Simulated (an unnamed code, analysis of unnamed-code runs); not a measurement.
# Li2ZnCl4 (Fd-3m): V_Li, q = −1

Aim: the structure, spin and electronic states of V_Li in Li2ZnCl4 (Fd-3m) with charge −1. The model is a cell of 56 host atoms with 1 Li taken out.

Calculated with the unnamed code; plane-wave PAW DFT, PBEsol; relaxation and single points of a defect supercell at fixed charge in a uniform background.

## (1) Starting point

The cell holds 55 atoms: 15 Li, 8 Zn and 32 Cl. Its edges and angles: a = 10.232 Å, b = 10.232 Å, c = 10.232 Å, α = 90.0°, β = 90.0°, γ = 90.0°. It derives from Li2ZnCl4 (space group Fd-3m). Nearest the centre at fractional (0.625, 0.625, 0.625): Cl25 at 2.52 Å, Cl50 at 2.52 Å, Cl47 at 2.52 Å, Cl55 at 2.52 Å, Cl39 at 2.52 Å, Cl43 at 2.52 Å, Li1 at 3.62 Å, Li14 at 3.62 Å. The cell carries charge −1.

Screening for the image-charge correction: ε∞ = 3.24, ε0 = 8.04, from a response run on this crystal (DFPT, PBEsol) at that run's own cell.

The cell's shortest repeat is 10.2 Å.

## (2) Relaxing the atoms, PBEsol

Random displacements of about 0.05 Å break the site symmetry at the start, so that the relaxation can reach a distorted minimum if there is one. Forces are taken at the zone centre alone. The cell holds 1 electron more than the neutral one, with a uniform background that keeps it neutral on the whole.

qm1.relax_smeared/input.yaml

```yaml
crystal:
  lattice:
    - [10.23227833, 0.0, 0.0]
    - [0.0, 10.23227833, 0.0]
    - [0.0, 0.0, 10.23227833]
  atoms:
    - { symbol: Li, position: [0.375, 0.375, 0.625] }
    - { symbol: Li, position: [0.375, 0.875, 0.125] }
    - { symbol: Li, position: [0.875, 0.375, 0.125] }
    - { symbol: Li, position: [0.875, 0.875, 0.625] }
    - { symbol: Li, position: [0.375, 0.125, 0.875] }
    - { symbol: Li, position: [0.375, 0.625, 0.375] }
    - { symbol: Li, position: [0.875, 0.125, 0.375] }
    - { symbol: Li, position: [0.875, 0.625, 0.875] }
    - { symbol: Li, position: [0.125, 0.125, 0.625] }
    - { symbol: Li, position: [0.125, 0.625, 0.125] }
    - { symbol: Li, position: [0.625, 0.125, 0.125] }
    - { symbol: Li, position: [0.625, 0.625, 0.625] }
    - { symbol: Li, position: [0.125, 0.375, 0.875] }
    - { symbol: Li, position: [0.125, 0.875, 0.375] }
    - { symbol: Li, position: [0.625, 0.375, 0.375] }
    - { symbol: Li, position: [0.625, 0.875, 0.875] }
    - { symbol: Zn, position: [0.0, 0.0, 0.0] }
    - { symbol: Zn, position: [0.0, 0.5, 0.5] }
    - { symbol: Zn, position: [0.5, 0.0, 0.5] }
    - { symbol: Zn, position: [0.5, 0.5, 0.0] }
    - { symbol: Zn, position: [0.25, 0.25, 0.25] }
    - { symbol: Zn, position: [0.25, 0.75, 0.75] }
    - { symbol: Zn, position: [0.75, 0.25, 0.75] }
    - { symbol: Zn, position: [0.75, 0.75, 0.25] }
    - { symbol: Cl, position: [0.37837204, 0.12162796, 0.12162796] }
    - { symbol: Cl, position: [0.37837204, 0.62162796, 0.62162796] }
    - { symbol: Cl, position: [0.87837204, 0.12162796, 0.62162796] }
    - { symbol: Cl, position: [0.87837204, 0.62162796, 0.12162796] }
    - { symbol: Cl, position: [0.37162796, 0.37162796, 0.87162796] }
    - { symbol: Cl, position: [0.37162796, 0.87162796, 0.37162796] }
    - { symbol: Cl, position: [0.87162796, 0.37162796, 0.37162796] }
    - { symbol: Cl, position: [0.87162796, 0.87162796, 0.87162796] }
    - { symbol: Cl, position: [0.37837204, 0.37837204, 0.37837204] }
    - { symbol: Cl, position: [0.37837204, 0.87837204, 0.87837204] }
    - { symbol: Cl, position: [0.87837204, 0.37837204, 0.87837204] }
    - { symbol: Cl, position: [0.87837204, 0.87837204, 0.37837204] }
    - { symbol: Cl, position: [0.37162796, 0.12837204, 0.62837204] }
    - { symbol: Cl, position: [0.37162796, 0.62837204, 0.12837204] }
    - { symbol: Cl, position: [0.87162796, 0.12837204, 0.12837204] }
    - { symbol: Cl, position: [0.87162796, 0.62837204, 0.62837204] }
    - { symbol: Cl, position: [0.12837204, 0.37162796, 0.62837204] }
    - { symbol: Cl, position: [0.12837204, 0.87162796, 0.12837204] }
    - { symbol: Cl, position: [0.62837204, 0.37162796, 0.12837204] }
    - { symbol: Cl, position: [0.62837204, 0.87162796, 0.62837204] }
    - { symbol: Cl, position: [0.12837204, 0.12837204, 0.87162796] }
    - { symbol: Cl, position: [0.12837204, 0.62837204, 0.37162796] }
    - { symbol: Cl, position: [0.62837204, 0.12837204, 0.37162796] }
    - { symbol: Cl, position: [0.62837204, 0.62837204, 0.87162796] }
    - { symbol: Cl, position: [0.12162796, 0.37837204, 0.12162796] }
    - { symbol: Cl, position: [0.12162796, 0.87837204, 0.62162796] }
    - { symbol: Cl, position: [0.62162796, 0.37837204, 0.62162796] }
    - { symbol: Cl, position: [0.62162796, 0.87837204, 0.12162796] }
    - { symbol: Cl, position: [0.12162796, 0.12162796, 0.37837204] }
    - { symbol: Cl, position: [0.12162796, 0.62162796, 0.87837204] }
    - { symbol: Cl, position: [0.62162796, 0.12162796, 0.87837204] }
    - { symbol: Cl, position: [0.62162796, 0.62162796, 0.37837204] }
  supercell: [1, 1, 1]
  defects: [{ vacancy: 11 }]
total_charge: -1
basis:
  ecutwfc: 420
  xc_grid: 2
hamiltonian:
  xc: pbesol
  pseudopotentials: { kind: paw, paw: { folder: soft_1 }, xc_functional: pbe }
kpoints:
  mp_grid: { grid: [1, 1, 1] }
scf:
  occupations: { method: fermi_dirac, width: 0.01 }
  max_iter: 80
output:
  forces: true
  charged_corrections: { epsilon: 3.24, static_epsilon: 8.04 }
relax:
  f_tol: 0.01
  max_steps: 80
  random_displacement: { amplitude: 0.05, seed: 4502 }
checkpoint:
  write: "../qm1.relax_smeared.run"
  compress: false
  write_wavefunctions: true
  write_every: 100000
```

Command:

```
dft run input.yaml --threads 4 --pin off --max-ram 7536MiB --backend cpu --events-out ev --progress --plain --runs-dir out
```

Numbers of over 12 decimals in the logs are rounded to 6 here.

Log:

```text
[... repeated set-up lines and file paths are left out, and long positions are rounded to six places ...]
Engine: dft, aarch64-unknown-linux-gnu
Pseudopotentials: kind: paw
Pseudopotential: Li, paw, valence charge 3, recommended cutoff 420 eV (normal), soft_1/Li.paw
Pseudopotential: Zn, paw, valence charge 12, recommended cutoff 420 eV (normal), soft_1/Zn.paw
Pseudopotential: Cl, paw, valence charge 7, recommended cutoff 420 eV (normal), soft_1/Cl.paw
Functional definition: PBEsol
  exchange = pbesol_x
  correlation = pbesol_c
Crystal: 55 atoms, lattice volume = 1071.315 Å³
Basis set: ecut = 420 eV, 20863 PW (Γ), exchange–correlation on 144×144×144 points (8 copies of the dense FFT grid, shifted against one another)
Bands: 238, of which v1, the nominal top of the filled ones, is band 183 counted from 1 (182 counted from 0)
Symmetry: 1 space group operations
k-points: 1
Non-local potential: Li, projectors of the file, l = 0: 3, l = 1: 2, l = 2: 1
Non-local potential: Zn, projectors of the file, l = 0: 2, l = 1: 2, l = 2: 3, l = 3: 1
Non-local potential: Cl, projectors of the file, l = 0: 2, l = 1: 2, l = 2: 1
PAW form: soft (Blöchl's): semilocal exchange-correlation on the pseudo side does not see the compensation charge
PAW frozen core: Zn, regenerated for the run's functional, and the local potential with it (the file was generated under x = pbe(κ = 0.804, μ = 0.219515), c = pbe(β = 0.066725))
PAW frozen core: Cl, regenerated for the run's functional, and the local potential with it (the file was generated under x = pbe(κ = 0.804, μ = 0.219515), c = pbe(β = 0.066725))
PAW one-centre angular grid: Li, 110 points (default); XC on 64 Gauss nodes
PAW one-centre angular grid: Zn, 590 points (default); XC on 64 Gauss nodes
PAW one-centre angular grid: Cl, 110 points (default); XC on 64 Gauss nodes
Initial density: superposition of atomic densities (chi_scale 0.1, normalization cell, long waves kept (reshape's long-wave potential 0.25 eV rms))
Initial wavefunctions: pseudopotential atomic-orbital guess
Functional: x = pbesol(κ = 0.804, μ = 0.123457), c = pbesol(β = 0.046)
SCF iter   1: F=—  HF=-63330.925403 eV  |F-HF|=—  |Δ(HF+E_count)|=         —  Δρ=7.86e-2  dr2=4.24e1  ethr=3.10e-3  ⟨swp⟩=7.0  Hψ=1136  notcnv=0  defer=38
preconditioner: auto → Resta (q_TF=auto, 2.281 Å⁻¹)  ε∞=3.4  [insulator: Δε(μ)=3.024 eV  Ē_g=13.508 eV  σ=0.010 eV  W_gap=1.00  n_scr=202 (ndim 8)  ℏωp=20.8 eV  f_vac=0.001  D(μ)=0.00/eV (n_scr^D=0)  ε∞_Penn≈3.4]
SCF iter   2: F=—  HF=-63317.315978 eV  |F-HF|=—  |Δ(HF+E_count)|=    1.36e1  Δρ=1.30e-2  dr2=1.89e0  ethr=3.10e-3  ⟨swp⟩=4.0  Hψ=563  notcnv=0  defer=47
SCF iter   3: F=—  HF=-63315.873466 eV  |F-HF|=—  |Δ(HF+E_count)|=    1.44e0  Δρ=1.05e-2  dr2=1.20e0  ethr=5.16e-4  ⟨swp⟩=2.0  Hψ=335  notcnv=0  defer=47
SCF iter   4: F=—  HF=-63315.762304 eV  |F-HF|=—  |Δ(HF+E_count)|=   1.11e-1  Δρ=4.62e-3  dr2=1.59e-1  ethr=3.27e-4  ⟨swp⟩=3.0  Hψ=426  notcnv=0  defer=47
SCF iter   5: F=—  HF=-63315.848084 eV  |F-HF|=—  |Δ(HF+E_count)|=   8.58e-2  Δρ=1.34e-3  dr2=2.91e-2  ethr=4.35e-5  ⟨swp⟩=3.0  Hψ=426  notcnv=0  defer=47
SCF iter   6: F=—  HF=-63315.844905 eV  |F-HF|=—  |Δ(HF+E_count)|=   3.18e-3  Δρ=9.01e-4  dr2=5.10e-3  ethr=7.96e-6  ⟨swp⟩=3.0  Hψ=342  notcnv=0  defer=47
SCF iter   7: F=—  HF=-63315.844787 eV  |F-HF|=—  |Δ(HF+E_count)|=   1.18e-4  Δρ=4.18e-4  dr2=1.06e-3  ethr=1.39e-6  ⟨swp⟩=2.0  Hψ=335  notcnv=0  defer=47
SCF iter   8: F=—  HF=-63315.846881 eV  |F-HF|=—  |Δ(HF+E_count)|=   2.09e-3  Δρ=1.94e-4  dr2=1.96e-4  ethr=2.89e-7  ⟨swp⟩=2.0  Hψ=335  notcnv=0  defer=47
SCF iter   9: F=—  HF=-63315.846873 eV  |F-HF|=—  |Δ(HF+E_count)|=   8.08e-6  Δρ=2.69e-5  dr2=5.40e-6  ethr=5.35e-8  ⟨swp⟩=2.0  Hψ=290  notcnv=0  defer=47
SCF iter  10: F=-63315.846877 eV  HF=-63315.846877 eV  |F-HF|=1.90e-7  |Δ(HF+E_count)|=   4.46e-6  Δρ=8.06e-6  dr2=5.09e-7  ethr=6.83e-10  ⟨swp⟩=4.0  Hψ=729  notcnv=0
SCF 1 converged in 10 iterations: F = -63315.846877 eV  dr2 = 5.09e-7
  greatest PAW one-centre occupation: 1.000 electrons in one spin orbital (limit 2), on the Li atom at site 11 (counted from 0), in its partial waves of l = 0
relax step   1: F+E_penalty+E_count = -63315.84687742 eV  Δ(F+E_penalty+E_count) = +0.000e0 eV  max|allowed force component| = 7.848e-1 eV/Å  Δτ_max = 0.0000 Å  (10 SCF iters, dr2 threshold 2.50e-6 eV, accepted)
[... the SCF cycles and remarks between the steps are left out from here to the last step ...]
relax step   2: F+E_penalty+E_count = -63316.23284295 eV  Δ(F+E_penalty+E_count) = -3.860e-1 eV  max|allowed force component| = 4.233e-1 eV/Å  Δτ_max = 0.1441 Å  (6 SCF iters, dr2 threshold 3.85e-5 eV, accepted)
relax step   3: F+E_penalty+E_count = -63316.38652059 eV  Δ(F+E_penalty+E_count) = -1.537e-1 eV  max|allowed force component| = 1.646e-2 eV/Å  Δτ_max = 0.1067 Å  (6 SCF iters, dr2 threshold 1.12e-5 eV, accepted)
relax step   4: F+E_penalty+E_count = -63316.38652369 eV  Δ(F+E_penalty+E_count) = -3.100e-6 eV  max|allowed force component| = 1.656e-2 eV/Å  Δτ_max = 0.0000 Å  (4 SCF iters, accepted)
SCF iter   1: F=—  HF=-63316.386796 eV  |F-HF|=—  |Δ(HF+E_count)|=         —  Δρ=7.47e-4  dr2=3.29e-3  ethr=2.04e-5  ⟨swp⟩=6.0  Hψ=657  notcnv=0  defer=47
SCF iter   2: F=—  HF=-63316.386281 eV  |F-HF|=—  |Δ(HF+E_count)|=   5.14e-4  Δρ=3.87e-4  dr2=8.36e-4  ethr=8.99e-7  ⟨swp⟩=2.0  Hψ=353  notcnv=0  defer=47
SCF iter   3: F=—  HF=-63316.386218 eV  |F-HF|=—  |Δ(HF+E_count)|=   6.36e-5  Δρ=3.93e-5  dr2=1.96e-5  ethr=2.28e-7  ⟨swp⟩=2.0  Hψ=368  notcnv=0  defer=47
SCF iter   4: F=—  HF=-63316.387671 eV  |F-HF|=—  |Δ(HF+E_count)|=   1.45e-3  Δρ=2.71e-5  dr2=5.66e-6  ethr=5.37e-9  ⟨swp⟩=2.0  Hψ=374  notcnv=0  defer=47
SCF iter   5: F=—  HF=-63316.387669 eV  |F-HF|=—  |Δ(HF+E_count)|=   1.85e-6  Δρ=1.17e-5  dr2=1.11e-6  ethr=1.55e-9  ⟨swp⟩=2.0  Hψ=327  notcnv=0  defer=47
SCF iter   6: F=—  HF=-63316.387669 eV  |F-HF|=—  |Δ(HF+E_count)|=   3.18e-7  Δρ=3.37e-6  dr2=1.55e-7  ethr=3.04e-10  ⟨swp⟩=2.0  Hψ=327  notcnv=0  defer=47
SCF iter   7: F=-63316.387669 eV  HF=-63316.387669 eV  |F-HF|=8.88e-10  |Δ(HF+E_count)|=   5.95e-8  Δρ=8.57e-7  dr2=1.06e-8  ethr=2.73e-11  ⟨swp⟩=4.0  Hψ=736  notcnv=0
SCF 5 converged in 7 iterations: F = -63316.387669 eV  dr2 = 1.06e-8
relax step   5: F+E_penalty+E_count = -63316.38766892 eV  Δ(F+E_penalty+E_count) = -1.145e-3 eV  max|allowed force component| = 1.481e-3 eV/Å  Δτ_max = 0.0212 Å  (7 SCF iters, accepted)
NSCF: frozen V_eff on 1 k-points
the band table was solved once a step of the walk had ended and its energy, with any forces and stress, was formed, with the checks that follow a solve (1287 applications of the Hamiltonian). They found nothing against the state; [...]
SCF converged after 7 iterations
Free energy (F): -63316.387669 eV
Harris-Foulkes:  -63316.387669 eV  (|F-HF|=8.88e-10)
Internal energy: -63316.387669 eV  (E = F + TS)
E sigma→0 (E₀):  -63316.387669 eV
Fermi energy:    4.259926 eV
--- Per-component energies (eV) ---
  E_band       = -2060.179638
  E_kinetic    = 6324.183878
  E_local      = -28252.526981  (includes V_loc(G=0)·N_el)
  E_nonlocal   = 7315.741589
  E_hartree    = 10296.746610
  E_xc         = -4167.823569
  E_vxc        = -4308.253701  (∫ρ·V_xc dr)
  E_paw        = -35769.742086  (= ΣΔE_a)
  E_vpaw       = -3732.824269  (= ΣTr[D̂ρ^β])
  E_aug_tail   = 0.005335  (compensation charges beyond the density's cutoff)
  E_ewald      = -19071.861122
  E_core_change = 8.888677  (= ΣΔE_core)
  E_smearing   = -0.000000  (= −TS)
  E_closure    = -0.000000  (closes the sum)
  E_deformation_potential = -10.608271  (in the stress; not in F)
  Σ components = -63316.387669   (vs F -63316.387669, Δ=0.00e0)
--- Forces (eV/Å), atoms counted from 1 ---
  atom   1  Li     0.00000669    -0.00005237    -0.00049192
  atom   2  Li     0.00040941    -0.00027159    -0.00064393
  [... 3 atoms left out ...]
  atom   6  Li    -0.00038601    -0.00055066    -0.00099526
  [... 7 atoms left out ...]
  atom  14  Li    -0.00052246    -0.00083741     0.00017444
  atom  15  Li     0.00082756    -0.00029670     0.00086742
  [... 9 atoms left out ...]
  atom  25  Cl    -0.00082027     0.00124144    -0.00016318
  [... 13 atoms left out ...]
  atom  39  Cl     0.00134699    -0.00037577    -0.00017346
  [... 3 atoms left out ...]
  atom  43  Cl    -0.00000122     0.00084763     0.00010904
  [... 3 atoms left out ...]
  atom  47  Cl    -0.00067920     0.00019646     0.00033854
  [... 2 atoms left out ...]
  atom  50  Cl     0.00000319    -0.00093668     0.00008358
  [... 4 atoms left out ...]
  atom  55  Cl     0.00107713     0.00001074    -0.00060216
  max |Σ_I F_I| component: 2.77e-5 eV/Å
--- Charged-cell corrections in eV (Makov–Payne, q = -1.000 e, ε = 8.040) ---
  F (periodic)     = -63316.387669  (uncorrected; the corrections below are reported, never added to it)
  E_corr1          = +0.248312  (monopole, q²α_M/2εL)
  F Makov-Payne    = -63316.139357  (F + E_corr1; no measured alignment; for a localised charge, not one spread in a band: unchecked)
  no potential alignment in this run, which stands beside a crystal: run the host's input off dft write-host-input, and read the two finished runs by dft place-levels (neither reads a slab, a wire or a sheet, whose cell leaves a vacuum)
--- Band table (eV) ---
  k-point 0: bands = ["-40.9061", "-40.9059", "-40.9057", "-40.9054", [... 230 left out ...] "11.8600", "11.8605", "11.9026", "11.9085"]
--- Relaxed structure (5 steps of the walk, 5 accepted, 0 SCFs on fresh bases) ---
  F+E_penalty+E_count = -63316.38766892 eV   max|allowed force component| = 1.481e-3 eV/Å
  atoms:
    - { symbol: Li, position: [0.383284, 0.382651, 0.631885] }
    - { symbol: Li, position: [0.376678, 0.873212, 0.125722] }
    [... 3 atoms left out ...]
    - { symbol: Li, position: [0.383249, 0.630895, 0.383843] }
    [... 7 atoms left out ...]
    - { symbol: Li, position: [0.631426, 0.382788, 0.383659] }
    - { symbol: Li, position: [0.618982, 0.866616, 0.867541] }
    [... 9 atoms left out ...]
    - { symbol: Cl, position: [0.375369, 0.622531, 0.623674] }
    [... 13 atoms left out ...]
    - { symbol: Cl, position: [0.875010, 0.626729, 0.627686] }
    [... 3 atoms left out ...]
    - { symbol: Cl, position: [0.627274, 0.874480, 0.627686] }
    [... 3 atoms left out ...]
    - { symbol: Cl, position: [0.627313, 0.626709, 0.875575] }
    [... 2 atoms left out ...]
    - { symbol: Cl, position: [0.623195, 0.374798, 0.623591] }
    [... 4 atoms left out ...]
    - { symbol: Cl, position: [0.623127, 0.622624, 0.375756] }
```

The job ended after 24 s (4 threads of Arm Neoverse V2, shared host; peak memory 1.1 GiB).

Step by step:

| step | energy less that of the first step (eV) | largest force component (eV/Å) |
| --- | --- | --- |
| 1 | 0.0000 | 0.7848 |
| 2 | -0.3860 | 0.4233 |
| 3 | -0.5396 | 0.0165 |
| 4 | -0.5396 | 0.0166 |
| 5 | -0.5408 | 0.0015 |

The atoms that moved most (Å, from the sites as typed, ahead of the random displacement, the mean shift of all atoms taken out):

```
atom      dx      dy      dz  length
 Li8  -0.083  -0.064  -0.083   0.134
 Li6   0.082   0.064   0.084   0.133
Li15  -0.064  -0.082  -0.083   0.133
Li14   0.063   0.083   0.082   0.133
 Li4  -0.083  -0.082  -0.063   0.133
 Li1   0.082   0.082   0.064   0.132
Zn18   0.027   0.030   0.027   0.048
Zn21  -0.030  -0.027  -0.027   0.048
```

The largest force component ends at 0.0015 eV/Å, within the tolerance of 0.01 eV/Å. The energy fell by 0.54 eV, counted from the randomly displaced start.

The atoms nearest to the centre after the run:

```csv
atom,distance (Å)
Cl55,2.551
Cl43,2.553
Cl25,2.554
Cl39,2.558
Cl50,2.560
Cl47,2.564
Li6,3.495
Li14,3.499
Li4,3.501
Li1,3.503
Li15,3.504
Li8,3.508
```

(Part 1 of 2 ends here.)

[Logs are printed without paths, hosts, clocks, repeated set-up lines and the standing remarks that a program may print on its own settings, such as how far it seeks lower states.]

[Hosts, paths, dates, database ids (printed as entryN), source tags and the programs' standing remarks are cut or masked in the printed files.]

[A defect's name tells the site on which it was built; relaxed atoms can leave that site.]

[For some hosts the program warned that the k-mesh of the response run may be too coarse for force constants and the static dielectric constant; such warnings are not shown here.]
